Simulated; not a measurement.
# Sharvin conductance of Ta (Im-3m), part 3 of 3

Wanted: the ballistic conductance of Ta (Im-3m) along low-index directions, as a figure of merit for narrow wires.

unnamed code; plane-wave DFT, PBE, PAW files; ballistic transport by layer matching (Landauer), zero bias.

So far. Step 5 (Current along the normal of (111)): The ballistic conductance of the lead is 1.7e15 S/m², 0.79 % under the 1.7e15 S/m² of the last finished run, within the error estimates, leads' steps apart, of 3.7 and 2.8 %.

**8. Transmission mesh of span 40 Å**

This rung of the mesh ladder takes 16×16 points.

input.yaml reads:

```yaml
crystal:
  lattice:
    - [2.8601008575, 0.0, 0.0]
    - [-0.9533669525, 2.6965289483, 0.0]
    - [0.0, 0.0, 4.6705251426]
  atoms:
    - { symbol: Ta, position: [0.0, 0.0, 0.0] }
    - { symbol: Ta, position: [0.5, 0.5, 0.5] }
hamiltonian:
  xc: pbe
scf:
  occupations: { method: fermi_dirac, width: 0.1 }
kpoints:
  mp_grid: { grid: [15, 15, 9] }
output:
  transmission:
    leads: [[0, 0]]
    kmesh: [16, 16]
    e_range: [-0.27, 0.27]
    de: 0.036
```

Launch:

```console
$ dft run input.yaml --threads 4 --pin off --max-ram 15360MiB --backend cpu --events-out ev --progress --plain --runs-dir out
```

Numbers of over 12 decimals in the logs are rounded to 6 here.

Output:

```text
[...]
Crystal: 2 atoms, lattice volume = 36.021 Å³
Basis set: ecut = 420 eV, 709 PW (Γ)
Bands: 17, of which v1, the nominal top of the filled ones, is band 13 counted from 1 (12 counted from 0)
Symmetry: 16 space group operations
[...]
k-points: 320 of 2025
[...]
SCF iter   1: F=—  HF=-19864.537704 eV  |F-HF|=—  |Δ(HF+E_count)|=         —  Δρ=2.11e-3  dr2=4.10e-4  ethr=1.77e-3  ⟨swp⟩=5.0  Hψ=23746  notcnv=0
[...]
SCF iter   6: F=-19864.538292 eV  HF=-19864.538292 eV  |F-HF|=5.82e-11  |Δ(HF+E_count)|=   1.48e-8  Δρ=8.53e-7  dr2=1.01e-10  ethr=3.57e-10  ⟨swp⟩=1.0  Hψ=16332  notcnv=0
SCF 1 converged in 6 iterations: F = -19864.538292 eV  dr2 = 1.01e-10
[...]
transmission: 64 of 584 steps passed
transmission: 120 of 584 steps passed
[...]
transmission: 584 of 584 steps passed
SCF converged after 6 iterations
Free energy (F): -19864.538292 eV
[...]
Internal energy: -19864.450738 eV  (E = F + TS)
E sigma→0 (E₀):  -19864.494515 eV
Entropy (-TS):   -0.087554 eV (-43.777 meV/atom)
Fermi energy:    18.656208 eV
[...]
--- Band table (eV; the first three rows and the last of 320) ---
  k-point 0: bands = [... 9 lower, 14.2687, 17.1004, 19.3776, 19.3782, 19.3789, 20.2292, 22.5365, 22.6529]
  k-point 1: bands = [... 9 lower, 14.2624, 17.1545, 19.2870, 19.3529, 19.5144, 19.8869, 22.5025, 22.5928]
  k-point 2: bands = [... 9 lower, 14.1945, 17.3139, 19.0376, 19.1961, 19.2456, 19.9167, 22.1881, 22.5864]
  k-point 319: bands = [... 9 lower, 15.7112, 16.3524, 17.1233, 19.2414, 20.3424, 20.3590, 20.6647, 25.6762]
--- Transmission ---
  basis      : 67 plane waves across, 8 finite elements along
  points     : 73, standing for a mesh of 16 x 16
[...]
crystal 0  : Ta2, at the sites [0, 0], period 4.6705 Å: whole cells are its period
[...]
filled         : 31.3 meV over the level at which it is neutral
    channels       : 1.667969e0 a spin
[...]
slowest decay  : 0.0469 /Å at (-0.3125, 0.1250)
```

It took 13 s on 4 threads of AMD EPYC 9R45, shared host; peak memory 0.49 GiB.

The run finished with changed settings (output.transmission.kmesh = [16, 16]); it serves as a test.

**9. Transmission mesh of span 130 Å: output.transmission.kmesh = [50, 50]**

This rung of the mesh ladder takes 50×50 points.

Changes to input.yaml since step 8:

```diff
@@ -17,3 +17,3 @@
     leads: [[0, 0]]
-    kmesh: [16, 16]
+    kmesh: [50, 50]
     e_range: [-0.27, 0.27]
```

Output:

```text
[...]
Crystal: 2 atoms, lattice volume = 36.021 Å³
Basis set: ecut = 420 eV, 709 PW (Γ)
Bands: 17, of which v1, the nominal top of the filled ones, is band 13 counted from 1 (12 counted from 0)
Symmetry: 16 space group operations
[...]
k-points: 320 of 2025
[...]
SCF iter   1: F=—  HF=-19864.537704 eV  |F-HF|=—  |Δ(HF+E_count)|=         —  Δρ=2.11e-3  dr2=4.10e-4  ethr=1.77e-3  ⟨swp⟩=5.0  Hψ=23746  notcnv=0
[...]
SCF iter   6: F=-19864.538292 eV  HF=-19864.538292 eV  |F-HF|=5.82e-11  |Δ(HF+E_count)|=   1.48e-8  Δρ=8.53e-7  dr2=1.01e-10  ethr=3.57e-10  ⟨swp⟩=1.0  Hψ=16332  notcnv=0
SCF 1 converged in 6 iterations: F = -19864.538292 eV  dr2 = 1.01e-10
[...]
transmission: 528 of 5208 steps passed
transmission: 1048 of 5208 steps passed
[...]
transmission: 5208 of 5208 steps passed
SCF converged after 6 iterations
Free energy (F): -19864.538292 eV
[...]
Internal energy: -19864.450738 eV  (E = F + TS)
E sigma→0 (E₀):  -19864.494515 eV
Entropy (-TS):   -0.087554 eV (-43.777 meV/atom)
Fermi energy:    18.656208 eV
[...]
--- Band table (eV; the first three rows and the last of 320) ---
  k-point 0: bands = [... 9 lower, 14.2687, 17.1004, 19.3776, 19.3782, 19.3789, 20.2292, 22.5365, 22.6529]
  k-point 1: bands = [... 9 lower, 14.2624, 17.1545, 19.2870, 19.3529, 19.5144, 19.8869, 22.5025, 22.5928]
  k-point 2: bands = [... 9 lower, 14.1945, 17.3139, 19.0376, 19.1961, 19.2456, 19.9167, 22.1881, 22.5864]
  k-point 319: bands = [... 9 lower, 15.7112, 16.3524, 17.1233, 19.2414, 20.3424, 20.3590, 20.6647, 25.6762]
--- Transmission ---
  basis      : 67 plane waves across, 8 finite elements along
  points     : 651, standing for a mesh of 50 x 50
[...]
crystal 0  : Ta2, at the sites [0, 0], period 4.6705 Å: whole cells are its period
[...]
filled         : 21.6 meV over the level at which it is neutral
    channels       : 1.686800e0 a spin
[...]
slowest decay  : 0.0184 /Å at (0.2400, 0.0400)
```

It took 1.9 min on 4 threads; peak memory 0.5 GiB.

Numbers from this step:

```
free energy                                : -19864.5383 eV
energy at zero smearing                    : -19864.4945 eV
cell area                                  : 7.712 Å²
estimated errors of the lead's conductance : 0, 1.5, 1.7 % (band edges, k-mesh, distance from neutral)
lead conductance per cell                  : 1.724 G₀
```

Per spin. The open channels, zone mean, lead by energy, zero at the Fermi level:

```tsv
energy (eV)	open channels, zone mean, lead
-0.270	2.09
-0.234	2.06
-0.198	2.03
-0.162	1.94
-0.126	1.86
-0.090	1.82
-0.054	1.80
-0.018	1.76
0.018	1.69
0.054	1.64
0.090	1.59
0.126	1.56
0.162	1.53
0.198	1.49
0.234	1.43
0.270	1.39
```

Open channels over k1 and k2. At -0.0180 eV from the Fermi level (the log's summary may quote the solved energy on the other side of it).

Ten even steps from '0' (0.00) to '9' (3.28), each cell a mean:
```
666666333635666666668333466666
666666333611666666799533356666
666666333640256666899633346666
555553333662002455866333334445
333333333466000001333333333333
333333335588633345554333333333
455555446677667887666533358865
630135679767999999976653389986
664200238679999999997653488766
666630014799999999999651266666
666652014899999999999740156666
666666016899999999999540026666
666666136799999999997650003666
668897336679999999986784310136
689995335667899998766785665235
334553333466667555897663344444
333333333333321111476433333333
443333333334422000156333334444
665543333789766531026433356666
666664333999666666204433466666
666664333688666666523433466666
666666333466666666655433466666
```
Columns: k1 (b1) from -0.5 to 0.48; rows upwards: k2 (b2) from -0.5 to 0.48.

K parallel (0, 0); listed up to 1.5 Å⁻¹. Im kz of the slowest decaying states against energy, zero at the Fermi level:

```tsv
energy (eV)	decay 1 (Å⁻¹)	decay 2 (Å⁻¹)	decay 3 (Å⁻¹)	decay 4 (Å⁻¹)
-0.270	0.105	0.400	0.793	1.19
-0.234	0.0849	0.393	0.785	1.18
-0.198	0.0567	0.386	0.777	1.18
-0.162	0.378	0.768	1.18	-
-0.126	0.371	0.760	1.17	-
-0.090	0.363	0.751	1.17	-
-0.054	0.355	0.742	1.17	-
-0.018	0.347	0.733	1.16	-
0.018	0.338	0.724	1.16	-
0.054	0.330	0.714	1.16	-
0.090	0.321	0.705	1.15	-
0.126	0.312	0.694	1.15	-
0.162	0.302	0.684	1.15	-
0.198	0.292	0.673	1.14	-
0.234	0.282	0.662	1.14	-
0.270	0.272	0.651	1.13	-
```

**10. Conductance against the mesh**

This step: plane-wave DFT, PBE, PAW files; ballistic transport by layer matching (Landauer), zero bias; conductance against the mesh across the current.

Ballistic conductance of the lead against span of the mesh:

```tsv
span of the mesh (Å)	ballistic conductance of the lead (S/m²)
20.0	1.7e15
40.0	1.7e15
80.0	1.7e15
130.0	1.7e15
```

**11. Summary of results**

| Property | Result |
| --- | --- |
| Sharvin conductance along the normal of (100) | 1.8e15 S/m² |
| Sharvin conductance along the normal of (110) | 1.7e15 S/m² |
| Sharvin conductance along the normal of (111) | 1.7e15 S/m² |
| DOS at the Fermi level per atom | 1.29 states/eV an atom |
| r.m.s. Fermi speed | 6.5e5 m/s |
| resistivity × relaxation time | 6.2e-22 Ω m s |

In words: Ta (Im-3m) conducts ballistically at 1.7 to 1.8×10¹⁵ S/m², above copper's free-electron value, G0 k_F²/4π = 1.14×10¹⁵ S/m² for k_F = 1.36 Å⁻¹. The mean over these directions is 1.8×10¹⁵ S/m²; for a spherical Fermi surface 3/(4 G/A) would give ρλ = 4.3×10⁻¹⁶ Ω m², and narrow wires want a small ρλ. The best direction conducts 3.5 % more than the worst; with an error estimate of up to 3.7 % on each value, that isn't resolved. This Fermi surface has several sheets, so the spherical formula is a guide alone. With the measured resistivity, 13.5 µΩ cm at 300 K (CRC Handbook of Chemistry and Physics, 84th ed., 2003, Electrical Resistivity of Pure Metals), ρτ gives a relaxation time of 4.6 fs and a mean free path near 3.0 nm. A ballistic conductance counts channels; it says nothing of how often electrons scatter. Spin-orbit coupling is left out, which matters for Ta.

[Logs are printed without paths, hosts, clocks, repeated set-up lines and the standing remarks that a program may print on its own settings, such as how far it seeks lower states.]

[Hosts, paths, dates, database ids (printed as entryN), source tags and the programs' standing remarks are cut or masked in the printed files.]
